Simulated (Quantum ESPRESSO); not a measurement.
## Monolayer T-MgI2, strain +1 %: surface electronic structure

Wanted: the bands by layer, the work function or ionisation potential, and valence spectra of monolayer T-MgI2, strain +1 %. Spin–orbit coupling is left out of the bands unless a step names it.

Method: DFT, PBEsol, plane waves, ultrasoft GBRV pseudopotentials, scalar-relativistic, in Quantum ESPRESSO 7.5.

**1. The structure**

The cell holds 3 atoms: 2 I and 1 Mg. Its edges and angles: a = 4.181 Å, b = 4.181 Å, c = 18.440 Å, α = 90.0°, β = 90.0°, γ = 120.0°. It derives from MgI2. How the cell was made: sheets cut from a layered crystal; 1 sheet; biaxial strain (%): 1. Regions: L1, 1 atom (1 I); L2, 1 atom (1 Mg); L3, 1 atom (1 I). Vacuum lies along c.

Coordinates:

```cif
data_structure
_symmetry_space_group_name_H-M 'P 1'
_symmetry_Int_Tables_number 1
_cell_length_a 4.1814
_cell_length_b 4.1814
_cell_length_c 18.4400
_cell_angle_alpha 90.000
_cell_angle_beta 90.000
_cell_angle_gamma 120.000
_cell_volume 279.21
loop_
_atom_site_label
_atom_site_type_symbol
_atom_site_fract_x
_atom_site_fract_y
_atom_site_fract_z
_atom_site_occupancy
I1 I 0.33333 0.66667 0.59328 1
Mg2 Mg 0.00000 0.00000 0.50000 1
I3 I 0.66667 0.33333 0.40672 1
```

**2. Relaxation**

The cut or typed positions aren't at rest, and spectra shift with geometry, so the relaxation comes first. A dispersion term is on.

Input file relax.in:

```
&control
  calculation = 'relax'
  prefix = 'pes'
  outdir = './tmp'
  pseudo_dir = './pp'
  tprnfor = .true.
  nstep = 45
  forc_conv_thr = 0.00117
/
&system
  ibrav = 0
  nat = 3
  ntyp = 2
  ecutwfc = 40.0
  ecutrho = 200.0
  occupations = 'smearing'
  nbnd = 20
  smearing = 'fd'
  degauss = 0.00147
  vdw_corr = 'dft-d3'
  dftd3_version = 4
/
&electrons
  conv_thr = 1.8e-08
  mixing_beta = 0.3
  electron_maxstep = 120
  mixing_mode = 'local-TF'
/
&ions
/
ATOMIC_SPECIES
I 126.9045 i_pbesol_v1.uspp.F.UPF
Mg 24.3050 mg_pbesol_v1.4.uspp.F.UPF
CELL_PARAMETERS angstrom
 4.181400000 0.000000000 0.000000000
 -2.090700000 3.621198624 0.000000000
 0.000000000 0.000000000 18.440000000
ATOMIC_POSITIONS crystal
I 0.333333333 0.666666667 0.593275488
Mg 0.000000000 0.000000000 0.500000000
I 0.666666667 0.333333333 0.406724512
K_POINTS automatic
6 6 1 0 0 0
```

The run is started by

```
OMP_NUM_THREADS=1 mpirun -n 8 pw.x -nk 4 -in relax.in > relax.out
```

What it wrote:

```text
Program PWSCF v.7.5 starts

     This program is part of the open-source Quantum ESPRESSO suite
     for quantum simulation of materials; please cite
         "P. Giannozzi et al., J. Phys.:Condens. Matter 21 395502 (2009);
         "P. Giannozzi et al., J. Phys.:Condens. Matter 29 465901 (2017);
         "P. Giannozzi et al., J. Chem. Phys. 152 154105 (2020);
          URL
     in publications or presentations arising from this work. More details at

     Parallel version (MPI & OpenMP), running on       8 processor cores
     Number of MPI processes:                 8
     Threads/MPI process:                     1

     MPI processes distributed on     1 nodes
     63044 MiB available memory on the printing compute node when the environment starts

     Current dimensions of program PWSCF are:
     Max number of different atomic species (ntypx) = 10
     Max number of k-points (npk) =  40000
     Max angular momentum in pseudopotentials (lmaxx) =  4
     Message from routine setup:
     using ibrav=0 with symmetry is DISCOURAGED, use correct ibrav instead

     K-points division:     npool     =       4
     R & G space division:  proc/nbgrp/npool/nimage =       2
     Subspace diagonalization in iterative solution of the eigenvalue problem:
     a serial algorithm will be used

     Parallelization info
     --------------------
     sticks:   dense  smooth     PW     G-vecs:    dense   smooth      PW
     Min         427     342     99                44973    32191    5135
     Max         432     343    100                44974    32198    5148
     Sum         859     685    199                89947    64389   10283

     Using Slab Decomposition

     bravais-lattice index     =            0
     lattice parameter (alat)  =       7.9017  a.u.
     unit-cell volume          =    1884.2199 (a.u.)^3
     number of atoms/cell      =            3
     number of atomic types    =            2
     number of electrons       =        24.00
     number of Kohn-Sham states=           20
     kinetic-energy cutoff     =      40.0000  Ry
     charge density cutoff     =     200.0000  Ry
     scf convergence threshold =      1.8E-08
     mixing beta               =       0.3000
     number of iterations used =            8  local-TF  mixing
     energy convergence thresh.=      1.0E-04
     force convergence thresh. =      1.2E-03
     Exchange-correlation= SLA  PW   PSX  PSC
                           (   1   4  10   8   0   0   0)
     nstep                     =           45

     celldm(1)=   7.901701  celldm(2)=   0.000000  celldm(3)=   0.000000
     celldm(4)=   0.000000  celldm(5)=   0.000000  celldm(6)=   0.000000

     crystal axes: (cart. coord. in units of alat)
               a(1) = (   1.000000   0.000000   0.000000 )
               a(2) = (  -0.500000   0.866025   0.000000 )
               a(3) = (   0.000000   0.000000   4.410006 )

     reciprocal axes: (cart. coord. in units 2 pi/alat)
               b(1) = (  1.000000  0.577350 -0.000000 )
               b(2) = (  0.000000  1.154701  0.000000 )
               b(3) = (  0.000000 -0.000000  0.226757 )

     PseudoPot. # 1 for I  read from file:
     ./pp/i_pbesol_v1.uspp.F.UPF
     Pseudo is Ultrasoft + core correction, Zval =  7.0
     Generated by new atomic code, or converted to UPF format
     Using radial grid of  893 points,  6 beta functions with:
                l(1) =   0
                l(2) =   0
                l(3) =   1
                l(4) =   1
                l(5) =   2
                l(6) =   2
     Q(r) pseudized with  8 coefficients,  rinner =    1.500   1.500   1.500
                                                       1.500   1.500

     PseudoPot. # 2 for Mg read from file:
     ./pp/mg_pbesol_v1.4.uspp.F.UPF
     Pseudo is Ultrasoft, Zval = 10.0
     Generated by new atomic code, or converted to UPF format
     Using radial grid of  821 points,  7 beta functions with:
                l(1) =   0
                l(2) =   0
                l(3) =   0
                l(4) =   1
                l(5) =   1
                l(6) =   2
                l(7) =   2
     Q(r) pseudized with  8 coefficients,  rinner =    1.200   1.200   1.200
                                                       1.200   1.200

     atomic species   valence    mass     pseudopotential
     I                 7.00   126.90450     I ( 1.00)
     Mg               10.00    24.30500     Mg( 1.00)

     12 Sym. Ops., with inversion, found

   Cartesian axes

     site n.     atom                  positions (alat units)
         1        I      tau(   1) = (  -0.0000000   0.5773503   2.6163486  )
         2        Mg     tau(   2) = (   0.0000000   0.0000000   2.2050031  )
         3        I      tau(   3) = (   0.5000000   0.2886751   1.7936576  )

     --------------------------------------------
     DFT-D3 Dispersion Correction (3-body terms):
     --------------------------------------------
       Reference C6 values for interpolation:

         atom   Coordination number   C6
         Mg         0.000          1366.75
         Mg         0.963           902.54
         Mg         1.950           351.12
         I          0.000           703.93
         I          0.997           717.00

       Values used:

         atom   Coordination number  R0_AB[au]  C6      C8
         I          3.450            3.532    717.00  65856.01
         Mg         5.807            3.292    351.12  31436.69
         I          3.450            3.532    717.00  65856.01

         Molecular C6 ( Ry / a.u.^6 ) =      5164.80

     number of k points=     7  Fermi-Dirac smearing, width (Ry)=  0.0015
                       cart. coord. in units 2pi/alat
        k(    1) = (   0.0000000   0.0000000   0.0000000), wk =   0.0555556
        k(    2) = (   0.0000000   0.1924501   0.0000000), wk =   0.3333333
        k(    3) = (   0.0000000   0.3849002   0.0000000), wk =   0.3333333
        k(    4) = (   0.0000000  -0.5773503   0.0000000), wk =   0.1666667
        k(    5) = (   0.1666667   0.2886751   0.0000000), wk =   0.3333333
        k(    6) = (   0.1666667   0.4811252   0.0000000), wk =   0.6666667
        k(    7) = (   0.3333333   0.5773503   0.0000000), wk =   0.1111111

     Dense  grid:    89947 G-vectors     FFT dimensions: (  36,  36, 160)

     Smooth grid:    64389 G-vectors     FFT dimensions: (  32,  32, 144)

     Estimated max dynamical RAM per process >      73.39 MB

     Estimated total dynamical RAM >     521.26 MB

     Check: negative core charge=   -0.000002

     Initial potential from superposition of free atoms

[...]
DFT-D3 Dispersion         =      -0.04154453 Ry

     convergence has been achieved in   9 iterations

[...]
Forces acting on atoms (cartesian axes, Ry/au):

     atom    1 type  1   force =     0.00000000    0.00000000   -0.00085911
     atom    2 type  2   force =     0.00000000   -0.00000000    0.00000000
     atom    3 type  1   force =    -0.00000000   -0.00000000    0.00085911

     Total force =     0.001215     Total SCF correction =     0.000051
     Energy error            =      3.8E-04 Ry
     Gradient error          =      8.6E-04 Ry/Bohr

     number of scf cycles    =   6
     number of bfgs steps    =   5

     energy             old  =    -255.6475125574 Ry
     energy             new  =    -255.6478895615 Ry

     CASE: energy            _new < energy            _old

     new trust radius        =       0.0087068248 bohr
     new conv_thr            =       0.0000000002 Ry

ATOMIC_POSITIONS (crystal)
I                0.3333333330        0.6666666670        0.5889123639
Mg               0.0000000000       -0.0000000000        0.5000000000
I                0.6666666670        0.3333333330        0.4110876361

     XML data file
     NEW-OLD atomic charge density approx. for the potential

     Check: negative core charge=   -0.000002

[...]
per-process dynamical memory:    88.2 Mb

     Self-consistent Calculation

     iteration #  1     ecut=    40.00 Ry     beta= 0.30
[...]
Threshold (ethr) on eigenvalues was too large:
     Diagonalizing with lowered threshold

     Davidson diagonalization with overlap
     ethr =  6.28E-09,  avg # of iterations =  5.0

[...]
total cpu time spent up to now is       27.7 secs

     total energy              =    -255.64789713 Ry
     estimated scf accuracy    <       0.00000216 Ry

     iteration #  2     ecut=    40.00 Ry     beta= 0.30
     Davidson diagonalization with overlap
     ethr =  9.01E-09,  avg # of iterations =  1.0

     negative rho (up, down):  8.170E-05 0.000E+00

     total cpu time spent up to now is       28.2 secs

     total energy              =    -255.64789661 Ry
     estimated scf accuracy    <       0.00000140 Ry

     iteration #  3     ecut=    40.00 Ry     beta= 0.30
     Davidson diagonalization with overlap
     ethr =  5.85E-09,  avg # of iterations =  1.9

     negative rho (up, down):  7.941E-05 0.000E+00

     total cpu time spent up to now is       28.7 secs

     total energy              =    -255.64789676 Ry
     estimated scf accuracy    <       0.00000006 Ry

     iteration #  4     ecut=    40.00 Ry     beta= 0.30
     Davidson diagonalization with overlap
     ethr =  2.32E-10,  avg # of iterations =  1.0

     negative rho (up, down):  7.845E-05 0.000E+00

     total cpu time spent up to now is       29.2 secs

     total energy              =    -255.64789675 Ry
     estimated scf accuracy    <       0.00000001 Ry

     iteration #  5     ecut=    40.00 Ry     beta= 0.30
     Davidson diagonalization with overlap
     ethr =  6.05E-11,  avg # of iterations =  2.0

     negative rho (up, down):  7.870E-05 0.000E+00

     total cpu time spent up to now is       29.7 secs

     total energy              =    -255.64789675 Ry
     estimated scf accuracy    <          2.3E-09 Ry

     iteration #  6     ecut=    40.00 Ry     beta= 0.30
     Davidson diagonalization with overlap
     ethr =  9.40E-12,  avg # of iterations =  2.0

     negative rho (up, down):  7.873E-05 0.000E+00

     total cpu time spent up to now is       30.2 secs

     total energy              =    -255.64789676 Ry
     estimated scf accuracy    <          3.2E-10 Ry

     iteration #  7     ecut=    40.00 Ry     beta= 0.30
     Davidson diagonalization with overlap
     ethr =  1.35E-12,  avg # of iterations =  1.0

     negative rho (up, down):  7.959E-05 0.000E+00

     total cpu time spent up to now is       30.7 secs

     total energy              =    -255.64789675 Ry
     estimated scf accuracy    <          2.0E-10 Ry

     iteration #  8     ecut=    40.00 Ry     beta= 0.30
     Davidson diagonalization with overlap
     ethr =  8.52E-13,  avg # of iterations =  2.0

     negative rho (up, down):  8.006E-05 0.000E+00

     total cpu time spent up to now is       31.1 secs

     End of self-consistent calculation

          k = 0.0000 0.0000 0.0000 (  7973 PWs)   bands (ev):

[...]
3.6529   3.6529   3.8337   5.0623

          k = 0.0000 0.1925 0.0000 (  8016 PWs)   bands (ev):

[...]
3.5309   4.1179   4.1586   4.6038

          k = 0.0000 0.3849 0.0000 (  8044 PWs)   bands (ev):

[...]
4.0340   4.5269   4.7341   5.0702

          k = 0.0000-0.5774 0.0000 (  8074 PWs)   bands (ev):

   -77.7287 -44.6828 -44.6823 -44.6816 -14.2198 -14.0595  -6.4964  -5.8483
    -4.2969  -4.2084  -3.6327  -3.4312   0.6506   2.4520   2.7246   3.7402
     4.4968   5.4128   5.4809   5.8180

          k = 0.1667 0.2887 0.0000 (  8032 PWs)   bands (ev):

   -77.7287 -44.6829 -44.6819 -44.6815 -14.5186 -14.1254  -5.8594  -5.0762
    -4.6503  -3.7817  -3.6809  -3.3387   1.8195   3.0510   3.1802   3.6038
     4.0373   4.2022   4.4218   4.5922

          k = 0.1667 0.4811 0.0000 (  8071 PWs)   bands (ev):

   -77.7287 -44.6828 -44.6822 -44.6817 -14.2345 -14.0473  -6.2588  -5.6374
    -4.8225  -4.3512  -3.8192  -3.4762   1.3641   3.1255   3.4621   3.7168
     4.2886   4.8872   5.5037   5.6967

          k = 0.3333 0.5774 0.0000 (  8094 PWs)   bands (ev):

   -77.7287 -44.6828 -44.6820 -44.6820 -14.0778 -14.0778  -6.1369  -5.4391
    -5.4391  -4.8734  -3.6842  -3.6842   1.5538   3.5878   3.5878   4.8774
     5.2139   5.3249   5.3249   5.5701

     the Fermi energy is    -1.8520 ev

!    total energy              =    -255.64789675 Ry
     estimated scf accuracy    <          2.1E-11 Ry
     smearing contrib. (-TS)   =       0.00000000 Ry
     internal energy E=F+TS    =    -255.64789675 Ry

     The total energy is F=E-TS. E is the sum of the following terms:
     one-electron contribution =    -538.55814484 Ry
     hartree contribution      =     267.72823246 Ry
     xc contribution           =    -112.43520148 Ry
     ewald contribution        =     127.65879382 Ry
     DFT-D3 Dispersion         =      -0.04157672 Ry

     convergence has been achieved in   8 iterations

     negative rho (up, down):  8.006E-05 0.000E+00

     Forces acting on atoms (cartesian axes, Ry/au):

     atom    1 type  1   force =    -0.00000000   -0.00000000    0.00003071
     atom    2 type  2   force =    -0.00000000    0.00000000    0.00000000
     atom    3 type  1   force =     0.00000000    0.00000000   -0.00003071

     Total force =     0.000043     Total SCF correction =     0.000006
     SCF correction compared to forces is large: reduce conv_thr to get better values
     Energy error            =      7.2E-06 Ry
     Gradient error          =      3.1E-05 Ry/Bohr

     bfgs converged in   7 scf cycles and   6 bfgs steps
     (criteria: energy <  1.0E-04 Ry, force <  1.2E-03 Ry/Bohr)

     End of BFGS Geometry Optimization

     Final energy             =    -255.6478967539 Ry

     File ./tmp/pes.bfgs deleted, as requested
Begin final coordinates

ATOMIC_POSITIONS (crystal)
I                0.3333333330        0.6666666670        0.5889123639
Mg               0.0000000000       -0.0000000000        0.5000000000
I                0.6666666670        0.3333333330        0.4110876361
End final coordinates

     XML data file, charge density, pseudopotentials, collected wavefunctions

     Called by init_run:

     Called by electrons:

     Called by c_bands:

     Called by *egterg:

     Called by h_psi:
                                        0.00s GPU  (     419 calls)

     General routines

     Parallel routines

=------------------------------------------------------------------------------=
   JOB DONE.
=------------------------------------------------------------------------------=
```

The job ended after 32 s (8 MPI ranks of Arm Neoverse V1, shared host; 4.2 min of CPU time).

Relaxation path:

| step | energy less that of the first step (eV) | largest force (eV/Å) |
| --- | --- | --- |
| 1 | 0.0000 | 0.3708 |
| 2 | -0.0054 | 0.3383 |
| 3 | -0.0108 | 0.3014 |
| 4 | -0.0177 | 0.2451 |
| 5 | -0.0253 | 0.1579 |
| 6 | -0.0304 | 0.0221 |
| 7 | -0.0305 | 0.0008 |

The atoms that moved most (Å):

| atom | dx | dy | dz | length |
| --- | --- | --- | --- | --- |
| I3 | 0.000 | 0.000 | 0.080 | 0.080 |
| I1 | 0.000 | 0.000 | -0.080 | 0.080 |

Final coordinates:

```cif
data_structure
_symmetry_space_group_name_H-M 'P 1'
_symmetry_Int_Tables_number 1
_cell_length_a 4.1814
_cell_length_b 4.1814
_cell_length_c 18.4400
_cell_angle_alpha 90.000
_cell_angle_beta 90.000
_cell_angle_gamma 120.000
_cell_volume 279.21
loop_
_atom_site_label
_atom_site_type_symbol
_atom_site_fract_x
_atom_site_fract_y
_atom_site_fract_z
_atom_site_occupancy
I1 I 0.33333 0.66667 0.58891 1
Mg2 Mg 0.00000 0.00000 0.50000 1
I3 I 0.66667 0.33333 0.41109 1
```

Numbers from this step:

```yaml
free_energy: -3478.2668 eV
fermi_energy: -1.852 eV
gap_on_the_k_mesh: 3.665 eV
```

The relaxation ends 10 meV an atom lower, with a largest force of 7.9e-4 eV/Å.

(Part 1 of 3 ends here.)

[Logs are printed without paths, hosts, clocks, repeated set-up lines and the standing remarks that a program may print on its own settings, such as how far it seeks lower states.]

[Hosts, paths, dates, database ids (printed as entryN), source tags and the programs' standing remarks are cut or masked in the printed files.]

[Maps of the electrostatic potential energy from the unnamed code leave out the sawtooth potential of an applied field or a dipole correction, so their vacuum need not be flat; work functions include it.]
